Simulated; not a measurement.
# Charge state +1 of O_i (4-fold void) in ThSiO4 (I4_1/amd), part 2 of 2

Aim: the structure, spin and electronic states of O_i (4-fold void) in ThSiO4 (I4_1/amd) with charge +1. The model is a cell of 48 host atoms with 1 O put in.

Plane-wave PAW DFT, PBEsol; relaxation and single points of a defect supercell at fixed charge in a uniform background.

So far. Step 2 (Relaxation, PBEsol): Among the atoms that came to bonding distance: O43–O49 1.39 Å (from 2.01).

**3. Single point**

Level of this step: plane-wave PAW DFT, PBEsol; single point of a charged defect supercell on the structure relaxed with PBEsol.

Defect states can disperse in a cell of this size, so the energy is taken again at a 2×2×2 shifted mesh, on the relaxed structure. This run also reports how far each state near the gap is spread, and the spin density at the nuclei.

The sampling is now a 2×2×2 shifted mesh.

qp1_M1.point/input.yaml reads:

```yaml
crystal:
  checkpoint: "../qp1_M1.relax.run"
  host: checkpoint
total_charge: 1
basis:
  ecutwfc: 420
  xc_grid: 2
hamiltonian:
  xc: pbesol
kpoints:
  mp_grid: { grid: [2, 2, 2], shift: [0.5, 0.5, 0.5] }
magnetization:
  spin_polarized: true
  initial_magnetization: 1
  spin_locking: { lock_magnetization: hard }
scf:
  occupations: { method: fermi_dirac, width: 0.01 }
  max_iter: 100
output:
  forces: true
  eigenvalues: true
  charged_corrections:
    epsilon: [3.7, 3.7, 3.93]
    static_epsilon: [13.47, 13.47, 11.97]
    defect_position: [0.75, 0.75, 0.515796]
  eigenstates: { localisation: true }
  populations: true
  efg: {}
checkpoint:
  read: "../qp1_M1.relax.run"
  write: "../qp1_M1.point.run"
  compress: false
  write_wavefunctions: false
  write_every: 100000
```

Started as:

```
> dft run input.yaml --threads 4 --pin off --max-ram 7536MiB --backend cpu --events-out ev --progress --plain --runs-dir out
```

Numbers of over 12 decimals in the logs are rounded to 6 here.

What it wrote:

```text
[...]
crystal.checkpoint: the structure is that of <dir>, a `relax` run, at its step 10: its result, under pbesol at a charge of 1 e; 49 atoms read, 0 with a starting moment; crystal.structure_sha256 for this input is
Th: projections on atomic orbitals take those of the free atom [Xe 4f14 5d10] 5f0 6s2 6p6 6d2 7s2, of charge +0.00 (hamiltonian.pseudopotentials.projection_atoms); [...]
Th: output.efg is read without spin–orbit coupling, which moves field gradients at and beside such atoms by some per cent and up to a factor of two; PAW files take it under magnetization.noncollinear and magnetization.spin_orbit
[...]
Crystal: 49 atoms, lattice volume = 640.664 Å³
Basis set: ecut = 420 eV, 12505 PW (Γ), exchange–correlation on 128×128×144 points (8 copies of the dense FFT grid, shifted against one another)
Bands: 212, of which v1, the nominal top of the filled ones, is band 163 counted from 1 (162 counted from 0)
Symmetry: 1 space group operations
[...]
k-points: 4 of 8 (time reversal used)
[...]
Stability of the state it starts from, as read at its close in the collinear treatment: not read negative (Ritz values of 1 − χ₀K, real part plus size of imaginary part, from 1.0 to 1.2, by its mixing steps under no symmetry); [...]
Starting moments: Σ|m| = 1 μB on 49 of 49 sites; this step starts from the density that it was given
[...]
iter 1 solved again at ethr=1.86e-6 eV; its pass at ethr=3.10e-3 eV (dr2=6.05e-3 eV) is discarded
[...]
SCF iter   8: F=-128014.783737 eV  HF=-128014.783737 eV  |F-HF|=1.84e-8  |Δ(HF+E_count)|=   4.07e-8  Δρ=1.46e-6 (↑1.20e-6 ↓1.46e-6)  dr2=3.66e-8  dr2_m=9.57e-10  M=1.000 μB ∫|m|=1.097 μB  ethr=2.94e-11  ⟨swp⟩=3.4  Hψ=4267  notcnv=0
SCF 1 converged in 8 iterations: F = -128014.783737 eV  dr2 = 3.66e-8
[...]
SCF converged after 8 iterations
[...]
Magnetization: 1.0000 μB (163.0000 up, 162.0000 down)
Absolute magnetization: 1.0986 μB (∫|ρ↑−ρ↓|, with the PAW one-centre terms)
[...]
Per-site moments (μB) at R_I (Å): [(0.000524906, 0.966863), (0.00035307, 0.960514), (0.00204271, 0.961604), [... 46 left out ...]
Free energy (F): -128014.783737 eV
[...]
Internal energy: -128014.783737 eV  (E = F + TS)
E sigma→0 (E₀):  -128014.783737 eV
Entropy (-TS):   -0.000000 eV (-0.000 meV/atom)
Fermi energy:    7.938581 (↑ 10.301882, ↓ 7.936760) eV
[...]
--- Forces (eV/Å), atoms counted from 1 ---
  atom   1  Th     0.01161978    -0.03509017     0.01010113
  atom   2  Th     0.01127461    -0.01568607     0.02280675
  [... 1 atom left out ...]
  atom   4  Th     0.03966542     0.02005980    -0.02754214
  atom   5  Th    -0.03407701    -0.00709863    -0.01881569
  [... 6 atoms left out ...]
  atom  12  Si     0.01844749     0.01080188     0.00121468
  [... 5 atoms left out ...]
  atom  18  O      0.00233080    -0.00174175    -0.00821541
  [... 5 atoms left out ...]
  atom  24  O      0.00672023     0.00371379    -0.00940045
  [... 7 atoms left out ...]
  atom  32  O     -0.00419226     0.00841811     0.00454566
  [... 2 atoms left out ...]
  atom  35  O      0.00684049    -0.04196515    -0.01954886
  [... 7 atoms left out ...]
  atom  43  O      0.00528404    -0.03493189     0.03021214
  [... 1 atom left out ...]
  atom  45  O      0.00224446     0.01887304     0.00848144
  [... 3 atoms left out ...]
  atom  49  O     -0.02524652     0.02571802    -0.01523508
  max |Σ_I F_I| component: 7.00e-5 eV/Å
--- PAW observables at the nuclei: V_zz in 10²¹ V/m², potentials from the cell's mean, atoms counted from 1 ---
  [... 6 lines on atoms farther from the defect left out ...]
  atom   4  Th V_zz =   +28.208149   η = 0.1995   by run symmetry: allowed
            electrostatic potential = -20415.064608 V   contact ρ = 31035271.778395 e/Å³   contact ρ_s (e/Å³): all electrons -0.254107, valence -0.287050
  atom   5  Th V_zz =   -12.401202   η = 0.3643   by run symmetry: allowed
[...]
atom  12  Si V_zz =    -1.958366   η = 0.3719   by run symmetry: allowed
[...]
atom  18  O  V_zz =    +4.978192   η = 0.2707   by run symmetry: allowed
[...]
atom  24  O  V_zz =    +4.952455   η = 0.2539   by run symmetry: allowed
[...]
atom  32  O  V_zz =    +4.433752   η = 0.2521   by run symmetry: allowed
[...]
atom  35  O  V_zz =    -4.204507   η = 0.8973   by run symmetry: allowed
[...]
atom  43  O  V_zz =   +20.213518   η = 0.1007   by run symmetry: allowed
[...]
atom  45  O  V_zz =    +4.373642   η = 0.2259   by run symmetry: allowed
[...]
atom  49  O  V_zz =   +25.631311   η = 0.8424   by run symmetry: allowed
[...]
F Makov-Payne    = n/a  (the rows are of the electrons' constant alone; dft place-levels tells what screens the charge)
[...]
--- Band table (eV; the first three rows and the last of 8) ---
[...]
[... further k-points left out ...]
--- Löwdin populations: 49 sites ---
  site symbol       q [e]    m [muB]
     0     Th     10.7679    -0.0003
     1     Th     10.7789     0.0000
  [... 1 atom left out ...]
     3     Th     10.8251    -0.0134
     4     Th     10.7737    -0.0026
  [... 6 atoms left out ...]
    11     Si      2.3478    -0.0045
  [... 5 atoms left out ...]
    17      O      6.6299     0.0156
  [... 5 atoms left out ...]
    23      O      6.6296     0.0036
  [... 7 atoms left out ...]
    31      O      6.6188     0.0376
  [... 2 atoms left out ...]
    34      O      6.5848     0.1174
  [... 7 atoms left out ...]
    42      O      6.2085     0.2248
  [... 1 atom left out ...]
    44      O      6.6213     0.0460
  [... 3 atoms left out ...]
    48      O      6.1152     0.4274
  spilling = 0.007194 (of n_electrons = 325.000000)
```

Run time: 72 s. Hardware: 4 threads of Arm Neoverse V2, shared host; peak memory 3.1 GiB; 4.5 min of CPU time.

Reading the cycles: dr2 is the Hartree energy of the density residual (eV), the measure of convergence; HF is the Harris–Foulkes estimate of the energy, which meets the free energy F at convergence.

Under PBEsol at a 2×2×2 shifted mesh the largest force component on this structure is 0.04 eV/Å.

States next to the filling edge at the first k-point, on the run's own zero (eigenstates.tsv). The participation number counts the atoms that a state is spread over, of 49; bands count from 0.

| spin | band | energy (eV) | occupation | participation | largest share on | share |
| --- | --- | --- | --- | --- | --- | --- |
| down | 156 | 7.373 | 1.00 | 24.7 | O17 | 0.07 |
| down | 157 | 7.388 | 1.00 | 25.2 | O49 | 0.10 |
| down | 158 | 7.537 | 1.00 | 22.7 | O42 | 0.09 |
| down | 159 | 7.624 | 1.00 | 13.3 | O17 | 0.11 |
| down | 160 | 7.634 | 1.00 | 13.7 | O24 | 0.11 |
| down | 161 | 7.674 | 1.00 | 27.2 | O24 | 0.08 |
| down | 162 | 8.102 | 0.00 | 4.6 | O49 | 0.39 |
| down | 163 | 12.845 | 0.00 | 10.6 | Th6 | 0.20 |
| down | 164 | 12.937 | 0.00 | 4.6 | Th6 | 0.44 |
| down | 165 | 13.013 | 0.00 | 9.0 | Th8 | 0.26 |
| down | 166 | 13.082 | 0.00 | 7.2 | Th6 | 0.32 |
| up | 157 | 7.345 | 1.00 | 24.8 | O35 | 0.09 |
| up | 158 | 7.471 | 1.00 | 21.8 | O49 | 0.10 |
| up | 159 | 7.511 | 1.00 | 21.8 | O42 | 0.07 |
| up | 160 | 7.606 | 1.00 | 17.2 | O17 | 0.10 |
| up | 161 | 7.621 | 1.00 | 17.3 | O24 | 0.09 |
| up | 162 | 7.664 | 1.00 | 27.8 | O24 | 0.07 |
| up | 163 | 12.843 | 0.00 | 10.7 | Th6 | 0.20 |
| up | 164 | 12.934 | 0.00 | 4.8 | Th6 | 0.43 |
| up | 165 | 12.993 | 0.00 | 11.2 | O49 | 0.16 |
| up | 166 | 13.039 | 0.00 | 10.2 | O49 | 0.17 |
| up | 167 | 13.082 | 0.00 | 7.0 | Th6 | 0.32 |

Under PBEsol at the first k-point of a 2×2×2 shifted mesh, the highest filled state is spin down, spread over 27 of 49 atoms, and the lowest empty one, 0.43 eV above it, is spin down, spread over 5 of 49 atoms.

Valence electrons by atom (Löwdin), nearest atoms first, with the excess over far atoms of the same element, which can also hold differences between inequivalent host sites (the log counts sites from 0):

| atom | distance from the centre (Å) | electrons | excess |
| --- | --- | --- | --- |
| O49 | 0.95 | 6.115 | -0.506 |
| O32 | 2.04 | 6.619 | -0.003 |
| O35 | 2.05 | 6.585 | -0.037 |
| O24 | 2.12 | 6.630 | 0.008 |
| O43 | 2.34 | 6.208 | -0.413 |
| Si12 | 2.39 | 2.348 | 0.001 |
| Th4 | 2.76 | 10.825 | 0.044 |
| O45 | 2.89 | 6.621 | 0.000 |

The largest moments in the atoms' spheres: O49 0.29, O43 0.15, O35 0.09, O45 0.03, O36 0.03, O32 0.03 μB.

Contact couplings A = (2/3) μ0 ge μB gN μN ρs / (2S h), for each element's most abundant magnetic isotope:

| atom | isotope | distance from the centre (Å) | contact spin density (e/Å³) | A (MHz) |
| --- | --- | --- | --- | --- |
| O49 | 17O | 0.95 | 0.127 | -11.4 |
| O43 | 17O | 2.34 | 0.118 | -10.6 |
| O35 | 17O | 2.05 | 0.110 | -9.9 |
| Th6 | 229Th | 3.02 | -0.401 | -8.6 |
| Si15 | 29Si | 3.20 | -0.0437 | 5.8 |
| Si12 | 29Si | 2.39 | -0.0423 | 5.6 |
| Th4 | 229Th | 2.76 | -0.254 | -5.4 |
| O45 | 17O | 2.89 | 0.0510 | -4.6 |
| O32 | 17O | 2.04 | 0.0330 | -3.0 |
| Si9 | 29Si | 4.11 | -0.0198 | 2.6 |

From the caveats of place-levels on the PBEsol run of this state at a 2×2×2 shifted mesh, each cut to its opening words:

- charge +1 (1 μB): it parts from the run at its places by a charge that spreads by about 1.4 Å along one vector (1.4 Å or more is wide), by its potential at epsilon [3.7, 3.7, [...]
- charge +1 (1 μB): its displacements don't fall off away from the defect: farther atoms stand 0.027 Å off the host's places

**4. Summary of results**

* charge: +1
* total moment: 1.00 μB, locked in the input
* energy gained in the first finished relaxation of this state as set up: 3.72 eV, from the start as set up
* largest displacement from the places given at the start: 0.95 Å
* neighbours of O49: O 1.39, Si 2.42, O 2.45, Th 2.47, O 2.67, Th 2.70, O 2.71, O 2.73 Å
* highest filled state at the first k-point: spin down, spread over 27 of 49 atoms
* lowest empty state at the first k-point: 0.43 eV above it, spin down, spread over 5 of 49 atoms
* largest moment in an atom's sphere: 0.29 μB on O49

What this shows: At charge +1 the cell relaxes by 3.72 eV from its start (a figure that depends in part on that start) in its first finished relaxation; after the last one (PBEsol) atoms stand up to 0.95 Å from the places given at the start; at the first k-point the highest filled state is spread over 27 of 49 atoms and the lowest empty one lies 0.43 eV above it. place-levels (PBEsol) holds charge +1 at 1 μB, and puts (+1/0) at 0.02 eV above the valence top, with a gap of 4.98 eV. The energy fell by 3.720 eV from the randomly displaced start; against the sites as typed, O49 ends farthest off, by 0.95 Å, once the mean shift is taken out. O49 ends 0.95 Å from where it was put, so the defect's name tells the start alone. Against a neutral run at the same places, place-levels reads the difference in charge as wide (1.38 Å where it is widest against the cell, wide from 1.36 Å); the carrier so read can be that of either run. Keep in mind: PBEsol makes the gap too small and tends to spread out bound carriers; spin–orbit coupling, which can matter with heavy atoms, is left out.

[Logs are printed without paths, hosts, clocks, repeated set-up lines and the standing remarks that a program may print on its own settings, such as how far it seeks lower states.]

[Hosts, paths, dates, database ids (printed as entryN), source tags and the programs' standing remarks are cut or masked in the printed files.]

[A defect's name tells the site on which it was built; relaxed atoms can leave that site.]

[For some hosts the program warned that the k-mesh of the response run may be too coarse for force constants and the static dielectric constant; such warnings are not shown here.]
